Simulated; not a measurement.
## V_O (−1) in a 36-atom cell of LaOF (R-3m)

Aim: the structure, spin and electronic states of V_O in LaOF (R-3m) with charge −1. The model is a cell of 36 host atoms with 1 O taken out.

Main program and level: unnamed code; plane-wave PAW DFT, PBEsol; relaxation and single points of a defect supercell at fixed charge in a uniform background.

## Step 1: The structure

The cell holds 35 atoms: 12 La, 11 O and 12 F. Its edges and angles: a = 8.026 Å, b = 12.040 Å, c = 7.079 Å, α = 73.5°, β = 73.5°, γ = 60.0°. It derives from LaOF (space group R-3m). Nearest the centre at fractional (0.688, 0.459, 0.869): La25 at 2.38 Å, La26 at 2.40 Å, La20 at 2.40 Å, La8 at 2.40 Å, F11 at 2.88 Å, F34 at 2.88 Å, F28 at 2.88 Å, O27 at 2.90 Å. The cell carries charge −1.

Coordinates:

```xyz
35
Lattice="-4.0132 6.9511 0.0000 -12.0397 0.0000 0.0000 -2.0066 1.1585 6.6894" Properties=species:S:1:pos:R:3 pbc="T T T"
La   -2.0066    1.1585    1.5069
La   -6.0198    3.4756    5.1824
O    -4.0132    2.3170    5.8152
O    -4.0132    2.3170    0.8742
F    -2.0066    1.1585    4.1009
F    -6.0198    3.4756    2.5885
La   -6.0198    1.1585    1.5069
La  -10.0331    3.4756    5.1824
O    -8.0265    2.3170    5.8152
O    -8.0265    2.3170    0.8742
F    -6.0198    1.1585    4.1009
F   -10.0331    3.4756    2.5885
La  -10.0331    1.1585    1.5069
La  -14.0463    3.4756    5.1824
O   -12.0397    2.3170    5.8152
O   -12.0397    2.3170    0.8742
F   -10.0331    1.1585    4.1009
F   -14.0463    3.4756    2.5885
La   -4.0132    4.6341    1.5069
La   -8.0265    6.9511    5.1824
O    -6.0198    5.7926    5.8152
O    -6.0198    5.7926    0.8742
F    -4.0132    4.6341    4.1009
F    -8.0265    6.9511    2.5885
La   -8.0265    4.6341    1.5069
La  -12.0397    6.9511    5.1824
O   -10.0331    5.7926    0.8742
F    -8.0265    4.6341    4.1009
F   -12.0397    6.9511    2.5885
La  -12.0397    4.6341    1.5069
La  -16.0529    6.9511    5.1824
O   -14.0463    5.7926    5.8152
O   -14.0463    5.7926    0.8742
F   -12.0397    4.6341    4.1009
F   -16.0529    6.9511    2.5885
```

Known beforehand: the electronic dielectric constant, (3.78, 3.78, 3.47), and the static one, (15.02, 15.02, 13.46), computed on the host (DFPT, PBEsol).

The cell's shortest repeat is 7.1 Å.

The run is spin-polarised, with the moment locked to 1 μB.

## Step 2: Relaxation, PBEsol

Each atom starts 0.08 Å or so off its site in a random direction. Forces are taken at the zone centre alone. The cell holds 1 electron more than the neutral one, with a uniform background that keeps it neutral on the whole. The electron count is odd, so at least one spin is unpaired; this run locks the moment at 1 μB.

qm1_M1.relax/input.yaml reads:

```yaml
crystal:
  lattice:
    - [-2.00661514, 3.47555938, 0.0]
    - [-4.01323029, 0.0, 0.0]
    - [-2.00661514, 1.15851979, 6.68937331]
  atoms:
    - { symbol: La, position: [0.25824221, 0.25824221, 0.22527337] }
    - { symbol: La, position: [0.74175779, 0.74175779, 0.77472663] }
    - { symbol: O, position: [0.3768944, 0.3768944, 0.86931681] }
    - { symbol: O, position: [0.6231056, 0.6231056, 0.13068319] }
    - { symbol: F, position: [0.12898527, 0.12898527, 0.6130442] }
    - { symbol: F, position: [0.87101473, 0.87101473, 0.3869558] }
  supercell: [2, 3, 1]
  defects: [{ vacancy: 26 }]
total_charge: -1
basis:
  ecutwfc: 420
  xc_grid: 2
hamiltonian:
  xc: pbesol
kpoints:
  mp_grid: { grid: [1, 1, 1] }
magnetization:
  spin_polarized: true
  initial_magnetization: 1
  spin_locking: { lock_magnetization: hard }
scf:
  occupations: { method: fixed }
  max_iter: 60
output:
  forces: true
  charged_corrections:
    epsilon: [3.78, 3.78, 3.47]
    static_epsilon: [15.02, 15.02, 13.46]
relax:
  f_tol: 0.02
  max_steps: 80
  random_displacement: { amplitude: 0.08, seed: 2207 }
checkpoint:
  write: "../qm1_M1.relax.run"
  compress: false
  write_wavefunctions: true
  write_every: 100000
```

The run is started by

```sh
$ dft run input.yaml --threads 2 --pin off --max-ram 3768MiB --backend cpu --events-out ev --progress --plain --runs-dir out
```

Numbers of over 12 decimals in the logs are rounded to 6 here.

What it wrote:

```text
[... repeated set-up lines and file paths are left out, and long positions are rounded to six places ...]
Engine: dft, aarch64-unknown-linux-gnu
Pseudopotentials: kind: paw
Pseudopotential: La, paw, valence charge 11, recommended cutoff 420 eV (normal), La.paw
Pseudopotential: O, paw, valence charge 6, recommended cutoff 420 eV (normal), O.paw
Pseudopotential: F, paw, valence charge 7, recommended cutoff 420 eV (normal), F.paw
Functional definition: PBEsol
  exchange = pbesol_x
  correlation = pbesol_c
Crystal: 35 atoms, lattice volume = 559.829 Å³
Basis set: ecut = 420 eV, 10937 PW (Γ), exchange–correlation on 108×162×96 points (8 copies of the dense FFT grid, shifted against one another)
Bands: 177, of which v1, the nominal top of the filled ones, is band 142 counted from 1 (141 counted from 0)
Symmetry: 1 space group operations
k-points: 1
Non-local potential: La, projectors of the file, l = 0: 3, l = 1: 2, l = 2: 2, l = 3: 3
Non-local potential: O, projectors of the file, l = 0: 2, l = 1: 2, l = 2: 1
Non-local potential: F, projectors of the file, l = 0: 2, l = 1: 2, l = 2: 1
PAW form: soft (Blöchl's): semilocal exchange-correlation on the pseudo side does not see the compensation charge
PAW frozen core: La, regenerated for the run's functional, and the local potential with it (the file was generated under x = pbe(κ = 0.804, μ = 0.219515), c = pbe(β = 0.066725))
PAW frozen core: O, regenerated for the run's functional, and the local potential with it (the file was generated under x = pbe(κ = 0.804, μ = 0.219515), c = pbe(β = 0.066725))
PAW frozen core: F, regenerated for the run's functional, and the local potential with it (the file was generated under x = pbe(κ = 0.804, μ = 0.219515), c = pbe(β = 0.066725))
PAW one-centre angular grid: La, 590 points (default); XC on 64 Gauss nodes
PAW one-centre angular grid: O, 110 points (default); XC on 64 Gauss nodes
PAW one-centre angular grid: F, 110 points (default); XC on 64 Gauss nodes
Initial density: superposition of atomic densities (chi_scale 0.1, normalization cell, long waves kept (reshape's long-wave potential 0.37 eV rms))
Starting moments: Σ|m| = 1 μB on 35 of 35 sites
Initial wavefunctions: pseudopotential atomic-orbital guess
Functional: x = pbesol(κ = 0.804, μ = 0.123457), c = pbesol(β = 0.046)
SCF iter   1: F=—  HF=-89887.131021 eV  |F-HF|=—  |Δ(HF+E_count)|=         —  Δρ=2.76e-1 (↑2.76e-1 ↓2.71e-1)  dr2=2.83e3  dr2_m=1.36e-1  M=1.000 μB ∫|m|=1.073 μB  β_m=0.30  ethr=3.10e-3  ⟨swp⟩=5.0  Hψ=1381  notcnv=0  defer=47
preconditioner: auto → Resta (q_TF=auto, 2.435 Å⁻¹)  ε∞=6.9  [insulator: Δε(μ)=0.005 eV  Ē_g=10.391 eV  n_scr=134 (ndim 8)  ℏωp=25.3 eV  f_vac=0.000  ε∞_Penn≈6.9]
spin=Collinear: Resta preconditioning applied to the charge; magnetization (m = ρ↑ − ρ↓) channel mixes plain (no charge-response kernel on spin).
SCF iter   2: F=—  HF=-89822.932642 eV  |F-HF|=—  |Δ(HF+E_count)|=    6.42e1  Δρ=8.77e-2 (↑8.73e-2 ↓8.77e-2)  dr2=1.62e2  dr2_m=7.28e-2  M=1.000 μB ∫|m|=1.040 μB  β_m=0.27  ethr=3.10e-3  ⟨swp⟩=13.0  Hψ=2304  notcnv=0  defer=70
SCF iter   3: F=—  HF=-89793.285128 eV  |F-HF|=—  |Δ(HF+E_count)|=    2.96e1  Δρ=5.31e-2 (↑5.31e-2 ↓5.31e-2)  dr2=6.76e1  dr2_m=3.14e-2  M=1.000 μB ∫|m|=1.115 μB  β_m=0.64  ethr=3.10e-3  ⟨swp⟩=9.0  Hψ=908  notcnv=0  defer=67
SCF iter   4: F=—  HF=-89769.157596 eV  |F-HF|=—  |Δ(HF+E_count)|=    2.41e1  Δρ=1.33e-2 (↑1.33e-2 ↓1.18e-2)  dr2=7.96e0  dr2_m=3.46e-2  M=1.000 μB ∫|m|=1.161 μB  β_m=0.68  ethr=3.10e-3  ⟨swp⟩=8.0  Hψ=1180  notcnv=0  defer=65
SCF iter   5: F=—  HF=-89768.145244 eV  |F-HF|=—  |Δ(HF+E_count)|=    1.01e0  Δρ=1.56e-2 (↑1.56e-2 ↓7.96e-3)  dr2=5.29e0  dr2_m=1.58e-1  M=1.000 μB ∫|m|=1.140 μB  β_m=0.64  ethr=2.81e-3  ⟨swp⟩=8.0  Hψ=961  notcnv=0  defer=63
SCF iter   6: F=—  HF=-89767.771845 eV  |F-HF|=—  |Δ(HF+E_count)|=   3.73e-1  Δρ=8.62e-3 (↑8.62e-3 ↓7.50e-3)  dr2=2.43e0  dr2_m=3.47e-2  M=1.000 μB ∫|m|=1.097 μB  β_m=0.73  ethr=1.87e-3  ⟨swp⟩=5.5  Hψ=499  notcnv=0  defer=66
SCF iter   7: F=—  HF=-89767.682732 eV  |F-HF|=—  |Δ(HF+E_count)|=   8.91e-2  Δρ=7.70e-3 (↑7.70e-3 ↓6.03e-3)  dr2=1.72e0  dr2_m=1.61e-2  M=1.000 μB ∫|m|=1.132 μB  β_m=0.64  ethr=8.59e-4  ⟨swp⟩=7.0  Hψ=607  notcnv=0  defer=65
SCF iter   8: F=—  HF=-89767.488363 eV  |F-HF|=—  |Δ(HF+E_count)|=   1.94e-1  Δρ=3.93e-3 (↑3.73e-3 ↓3.93e-3)  dr2=5.54e-1  dr2_m=7.19e-3  M=1.000 μB ∫|m|=1.227 μB  β_m=0.70  ethr=6.06e-4  ⟨swp⟩=6.0  Hψ=579  notcnv=0  defer=66
SCF iter   9: F=—  HF=-89767.440492 eV  |F-HF|=—  |Δ(HF+E_count)|=   4.79e-2  Δρ=3.04e-3 (↑2.72e-3 ↓3.04e-3)  dr2=3.13e-1  dr2_m=1.66e-3  M=1.000 μB ∫|m|=1.271 μB  β_m=0.80  ethr=1.96e-4  ⟨swp⟩=5.0  Hψ=368  notcnv=0  defer=67
SCF iter  10: F=—  HF=-89767.364742 eV  |F-HF|=—  |Δ(HF+E_count)|=   7.58e-2  Δρ=6.37e-4 (↑6.37e-4 ↓6.07e-4)  dr2=1.13e-2  dr2_m=2.30e-4  M=1.000 μB ∫|m|=1.400 μB  β_m=0.83  ethr=1.10e-4  ⟨swp⟩=7.5  Hψ=661  notcnv=0  defer=66
SCF iter  11: F=—  HF=-89767.363771 eV  |F-HF|=—  |Δ(HF+E_count)|=   9.70e-4  Δρ=5.25e-4 (↑5.25e-4 ↓5.00e-4)  dr2=6.18e-3  dr2_m=7.87e-5  M=1.000 μB ∫|m|=1.413 μB  β_m=0.75  ethr=3.99e-6  ⟨swp⟩=5.0  Hψ=646  notcnv=0  defer=67
SCF iter  12: F=—  HF=-89767.363749 eV  |F-HF|=—  |Δ(HF+E_count)|=   2.23e-5  Δρ=1.74e-4 (↑1.74e-4 ↓1.72e-4)  dr2=8.47e-4  dr2_m=1.16e-5  M=1.000 μB ∫|m|=1.413 μB  β_m=0.75  ethr=2.18e-6  ⟨swp⟩=3.5  Hψ=577  notcnv=0  defer=67
SCF iter  13: F=—  HF=-89767.363754 eV  |F-HF|=—  |Δ(HF+E_count)|=   5.20e-6  Δρ=7.80e-5 (↑7.80e-5 ↓6.69e-5)  dr2=1.58e-4  dr2_m=2.32e-6  M=1.000 μB ∫|m|=1.411 μB  β_m=0.76  ethr=2.99e-7  ⟨swp⟩=3.5  Hψ=559  notcnv=0  defer=67
SCF iter  14: F=—  HF=-89767.363759 eV  |F-HF|=—  |Δ(HF+E_count)|=   4.90e-6  Δρ=4.60e-5 (↑4.60e-5 ↓4.00e-5)  dr2=4.80e-5  dr2_m=5.65e-7  M=1.000 μB ∫|m|=1.411 μB  β_m=0.72  ethr=5.57e-8  ⟨swp⟩=3.0  Hψ=585  notcnv=0  defer=67
SCF iter  15: F=—  HF=-89767.363758 eV  |F-HF|=—  |Δ(HF+E_count)|=   1.02e-6  Δρ=1.51e-5 (↑1.51e-5 ↓1.41e-5)  dr2=5.47e-6  dr2_m=1.73e-7  M=1.000 μB ∫|m|=1.411 μB  β_m=0.77  ethr=3.53e-9  ⟨swp⟩=5.5  Hψ=1398  notcnv=0
SCF iter  16: F=—  HF=-89767.363760 eV  |F-HF|=—  |Δ(HF+E_count)|=   2.27e-6  Δρ=1.14e-5 (↑1.14e-5 ↓9.21e-6)  dr2=2.93e-6  dr2_m=8.12e-8  M=1.000 μB ∫|m|=1.411 μB  β_m=0.74  ethr=1.93e-9  ⟨swp⟩=6.0  Hψ=945  notcnv=0
SCF iter  17: F=-89767.363760 eV  HF=-89767.363760 eV  |F-HF|=7.39e-8  |Δ(HF+E_count)|=   1.80e-7  Δρ=3.93e-6 (↑3.93e-6 ↓3.43e-6)  dr2=4.98e-7  dr2_m=8.87e-9  M=1.000 μB ∫|m|=1.411 μB  ethr=1.03e-9  ⟨swp⟩=5.5  Hψ=793  notcnv=0
SCF 1 converged in 17 iterations: F = -89767.363760 eV  dr2 = 4.98e-7
[...]
SCF iter  10: F=-89768.428873 eV  HF=-89768.428873 eV  |F-HF|=1.25e-9  |Δ(HF+E_count)|=   1.03e-8  Δρ=2.61e-7 (↑2.61e-7 ↓2.44e-7)  dr2=4.34e-10  dr2_m=2.36e-10  M=1.000 μB ∫|m|=1.166 μB  ethr=2.59e-12  ⟨swp⟩=1.0  Hψ=919  notcnv=0
SCF 9 converged in 10 iterations: F = -89768.428873 eV  dr2 = 4.34e-10
relax step   9: F+E_penalty+E_count = -89768.42887294 eV  Δ(F+E_penalty+E_count) = -3.984e-4 eV  max|allowed force component| = 1.242e-2 eV/Å  Δτ_max = 0.0054 Å  (10 SCF iters, accepted)
NSCF: frozen V_eff on 1 k-points
the band table was solved once a step of the walk had ended and its energy, with any forces and stress, was formed, with the checks that follow a solve (2124 applications of the Hamiltonian). They found nothing against the state; [...]
SCF converged after 10 iterations
Stability checked in part: among states of this total moment the steps that led to this state did not find it unstable. No probe was made; neither looks for a lower state of another moment (fixed_total_moment; see scf.lower_state_search)
Magnetization: 1.0000 μB (142.0000 up, 141.0000 down)
Absolute magnetization: 1.1756 μB (∫|ρ↑−ρ↓|, with the PAW one-centre terms)
Spin contamination: 0.0214 ħ² per cell (⟨S²⟩ above its minimum at these occupations)
Per-site moments (μB) at R_I (Å): [(0.029575, 0.983023), (0.028408, 0.979047), (0.0078202, 0.962709), [... 32 left out ...]
Free energy (F): -89768.428873 eV
Harris-Foulkes:  -89768.428873 eV  (|F-HF|=1.25e-9)
Internal energy: -89768.428873 eV  (E = F + TS)
E sigma→0 (E₀):  -89768.428873 eV
Fermi energy:    12.066321 (↑ 12.066321, ↓ 11.670545) eV
--- Per-component energies (eV) ---
  E_band       = -507.553493
  E_kinetic    = 6737.774528
  E_local      = -14476.480533  (includes V_loc(G=0)·N_el)
  E_nonlocal   = 2599.754495
  E_hartree    = 5327.480184
  E_xc         = -3429.910292
  E_vxc        = -4044.571622  (∫ρ·V_xc dr)
  E_paw        = -67957.146166  (= ΣΔE_a)
  E_vpaw       = -1979.041847  (= ΣTr[D̂ρ^β])
  E_aug_tail   = 0.050905  (compensation charges beyond the density's cutoff)
  E_ewald      = -18572.883586
  E_core_change = 2.931592  (= ΣΔE_core)
  E_smearing   = -0.000000  (= −TS)
  E_closure    = 0.000000  (closes the sum)
  E_deformation_potential = -18.756236  (in the stress; not in F)
  Σ components = -89768.428873   (vs F -89768.428873, Δ=0.00e0)
--- Forces (eV/Å), atoms counted from 1 ---
  atom   1  La    -0.00111653     0.00345740    -0.00042657
  atom   2  La    -0.01028816    -0.00671759    -0.00594770
  atom   3  O     -0.00033536    -0.00416550     0.00159288
  atom   4  O     -0.00375133    -0.00262363     0.00256106
  atom   5  F     -0.00323333    -0.00211494     0.00240373
  atom   6  F      0.00069232    -0.00295528     0.00234751
  atom   7  La     0.00584050    -0.00351949    -0.00186120
  atom   8  La     0.00893360    -0.00918370     0.01242264
  atom   9  O      0.00106073     0.00706371    -0.00247239
  atom  10  O     -0.00142372     0.00947711    -0.00907252
  atom  11  F      0.00038694     0.00340484    -0.00302752
  atom  12  F      0.00010903    -0.00004190    -0.00080462
  atom  13  La     0.00650387     0.00160774     0.00821387
  atom  14  La    -0.00238887     0.00497378    -0.00337715
  atom  15  O     -0.00018319     0.00017725    -0.00045641
  atom  16  O     -0.00153148    -0.00018172     0.00328923
  atom  17  F     -0.00283534     0.00189257    -0.00296082
  atom  18  F     -0.00231356    -0.00476061    -0.00211272
  atom  19  La    -0.00005101     0.00565136     0.00291601
  atom  20  La     0.00319880     0.00031458     0.00579970
  atom  21  O      0.00360337     0.00351609    -0.00430795
  atom  22  O     -0.00506157    -0.00830606    -0.00629899
  atom  23  F      0.00038999    -0.00397342    -0.00062168
  atom  24  F     -0.00057723     0.00280324    -0.00206692
  atom  25  La     0.00004973    -0.00133913     0.00144827
  atom  26  La     0.00206261     0.00016563     0.00755675
  atom  27  O     -0.00373251    -0.00065099     0.00014361
  atom  28  F      0.00455860    -0.00048062    -0.00308223
  atom  29  F     -0.00089395     0.00168486     0.00031417
  atom  30  La     0.00788045     0.00674012     0.00134788
  atom  31  La    -0.00431777    -0.00016953     0.00290388
  atom  32  O      0.00131017     0.00025169    -0.00167190
  atom  33  O      0.00076732    -0.00321381     0.00159461
  atom  34  F     -0.00204970     0.00215635    -0.00283698
  atom  35  F     -0.00126794    -0.00094168    -0.00345860
  max |Σ_I F_I| component: 9.04e-6 eV/Å
--- Charged-cell corrections in eV (Makov–Payne, q = -1.000 e, ε = [15.020, 15.020, 13.460]) ---
  F (periodic)     = -89768.428873  (uncorrected; the corrections below are reported, never added to it)
  E_corr1          = +0.166012  (monopole, q²α_M/2ε̄L, of the cell on which ε is isotropic)
  F Makov-Payne    = -89768.262861  (F + E_corr1; no measured alignment; for a localised charge, not one spread in a band: unchecked)
  no potential alignment in this run, which stands beside a crystal: run the host's input off dft write-host-input, and read the two finished runs by dft place-levels (neither reads a slab, a wire or a sheet, whose cell leaves a vacuum)
--- Band table (eV) ---
  k-point 0 ↑: bands = ["-21.4136", "-21.2986", "-21.2622", "-21.2279", [... 169 left out ...] "13.7057", "13.7066", "13.7147", "13.7210"]
  k-point 0 ↓: bands = ["-21.3948", "-21.2854", "-21.2410", "-21.1999", [... 169 left out ...] "13.7241", "13.7272", "13.7285", "13.7390"]
--- Relaxed structure (9 steps of the walk, 8 accepted, 0 SCFs on fresh bases) ---
  F+E_penalty+E_count = -89768.42887294 eV   max|allowed force component| = 1.242e-2 eV/Å
  atoms:
    - { symbol: La, position: [0.127552, 0.089117, 0.220015] }
    - { symbol: La, position: [0.366524, 0.249968, 0.777163] }
    - { symbol: O, position: [0.196920, 0.119844, 0.863493] }
    - { symbol: O, position: [0.316759, 0.203925, 0.131783] }
    - { symbol: F, position: [0.067684, 0.040450, 0.606791] }
    - { symbol: F, position: [0.433988, 0.291263, 0.389214] }
    - { symbol: La, position: [0.128798, 0.416586, 0.220341] }
    - { symbol: La, position: [0.362153, 0.584663, 0.775665] }
    - { symbol: O, position: [0.192627, 0.462642, 0.865009] }
    - { symbol: O, position: [0.310590, 0.543967, 0.127524] }
    - { symbol: F, position: [0.064350, 0.378945, 0.602948] }
    - { symbol: F, position: [0.433382, 0.624810, 0.387594] }
    - { symbol: La, position: [0.129894, 0.752365, 0.222749] }
    - { symbol: La, position: [0.372649, 0.913860, 0.772538] }
    - { symbol: O, position: [0.187782, 0.793560, 0.867191] }
    - { symbol: O, position: [0.310559, 0.875907, 0.128680] }
    - { symbol: F, position: [0.059068, 0.715084, 0.600970] }
    - { symbol: F, position: [0.437945, 0.955414, 0.388283] }
    - { symbol: La, position: [0.629809, 0.086133, 0.222582] }
    - { symbol: La, position: [0.875031, 0.246727, 0.778438] }
    - { symbol: O, position: [0.691897, 0.124284, 0.865316] }
    - { symbol: O, position: [0.809205, 0.203978, 0.133493] }
    - { symbol: F, position: [0.565122, 0.043647, 0.610313] }
    - { symbol: F, position: [0.936568, 0.287375, 0.393093] }
    - { symbol: La, position: [0.634082, 0.415660, 0.229655] }
    - { symbol: La, position: [0.875977, 0.579410, 0.776557] }
    - { symbol: O, position: [0.802284, 0.547062, 0.131488] }
    - { symbol: F, position: [0.568834, 0.378405, 0.611800] }
    - { symbol: F, position: [0.936776, 0.623214, 0.384880] }
    - { symbol: La, position: [0.628698, 0.752347, 0.224261] }
    - { symbol: La, position: [0.869794, 0.916175, 0.772520] }
    - { symbol: O, position: [0.690404, 0.791229, 0.868008] }
    - { symbol: O, position: [0.810816, 0.875756, 0.128210] }
    - { symbol: F, position: [0.566936, 0.706100, 0.613994] }
    - { symbol: F, position: [0.935963, 0.957791, 0.385556] }
```

Wall time 1.9 min (2 threads of Arm Neoverse V2, shared host); peak memory 0.93 GiB.

Relaxation path:

| step | energy less that of the first step (eV) | largest force component (eV/Å) |
| --- | --- | --- |
| 1 | 0.0000 | 1.6427 |
| 2 | -0.1854 | 1.6034 |
| 3 | -0.9464 | 0.5322 |
| 4 | -0.7012 | 1.1986 |
| 5 | -1.0534 | 0.1439 |
| 6 | -1.0600 | 0.0656 |
| 7 | -1.0636 | 0.0456 |
| 8 | -1.0647 | 0.0225 |
| 9 | -1.0651 | 0.0124 |

Relaxation step 4 was tried and not accepted.

The atoms that moved most (Å, from the sites as typed, ahead of the random displacement, the mean shift of all atoms taken out):

| atom | dx | dy | dz | length |
| --- | --- | --- | --- | --- |
| F17 | -0.018 | -0.053 | -0.071 | 0.090 |
| O3 | 0.048 | 0.051 | -0.029 | 0.076 |
| O27 | -0.036 | -0.065 | 0.015 | 0.076 |
| La8 | -0.015 | -0.061 | 0.016 | 0.065 |
| F11 | -0.010 | -0.014 | -0.057 | 0.060 |
| O22 | 0.050 | -0.014 | 0.029 | 0.059 |
| O9 | -0.051 | 0.023 | -0.019 | 0.059 |
| La25 | 0.018 | 0.038 | 0.039 | 0.058 |

The relaxed structure:

```xyz
35
Lattice="-4.0132 6.9511 0.0000 -12.0397 0.0000 0.0000 -2.0066 1.1585 6.6894" Properties=species:S:1:pos:R:3 pbc="T T T"
La   -2.0263    1.1415    1.4718
La   -6.0400    3.4481    5.1987
O    -3.9659    2.3692    5.7762
O    -3.9909    2.3545    0.8815
F    -1.9762    1.1735    4.0591
F    -6.0294    3.4676    2.6036
La   -5.9746    1.1506    1.4739
La  -10.0490    3.4160    5.1887
O    -8.0789    2.3411    5.7864
O    -8.0516    2.3067    0.8531
F    -6.0305    1.1458    4.0333
F   -10.0395    3.4615    2.5928
La  -10.0265    1.1610    1.4901
La  -14.0483    3.4853    5.1678
O   -12.0479    2.3100    5.8010
O   -12.0502    2.3078    0.8608
F   -10.0524    1.1068    4.0201
F   -14.0396    3.4940    2.5974
La   -4.0112    4.6357    1.4889
La   -8.0442    6.9843    5.2073
O    -6.0094    5.8119    5.7884
O    -5.9712    5.7795    0.8930
F    -4.0181    4.6353    4.0826
F    -8.0074    6.9656    2.6295
La   -8.0100    4.6736    1.5362
La  -12.0497    6.9887    5.1947
O   -10.0700    5.7291    0.8796
F    -8.0664    4.6628    4.0926
F   -12.0351    6.9575    2.5746
La  -12.0311    4.6300    1.5002
La  -16.0713    6.9410    5.1677
O   -14.0387    5.8047    5.8064
O   -14.0551    5.7846    0.8576
F   -12.0085    4.6522    4.1072
F   -16.0614    6.9527    2.5791
```

The largest force component ends at 0.0124 eV/Å, within the tolerance of 0.02 eV/Å. The energy fell by 1.07 eV, counted from the randomly displaced start.

The atoms nearest to the centre after the run:

| atom | distance (Å) |
| --- | --- |
| La20 | 2.397 |
| La25 | 2.411 |
| La26 | 2.425 |
| La8 | 2.458 |
| F28 | 2.848 |
| F34 | 2.850 |
| O10 | 2.898 |
| O27 | 2.907 |
| F11 | 2.913 |
| O22 | 2.943 |

(Continued in part 2 of 2.)

[Logs are printed without paths, hosts, clocks, repeated set-up lines and the standing remarks that a program may print on its own settings, such as how far it seeks lower states.]

[Hosts, paths, dates, database ids (printed as entryN), source tags and the programs' standing remarks are cut or masked in the printed files.]

[A defect's name tells the site on which it was built; relaxed atoms can leave that site.]

[For some hosts the program warned that the k-mesh of the response run may be too coarse for force constants and the static dielectric constant; such warnings are not shown here.]
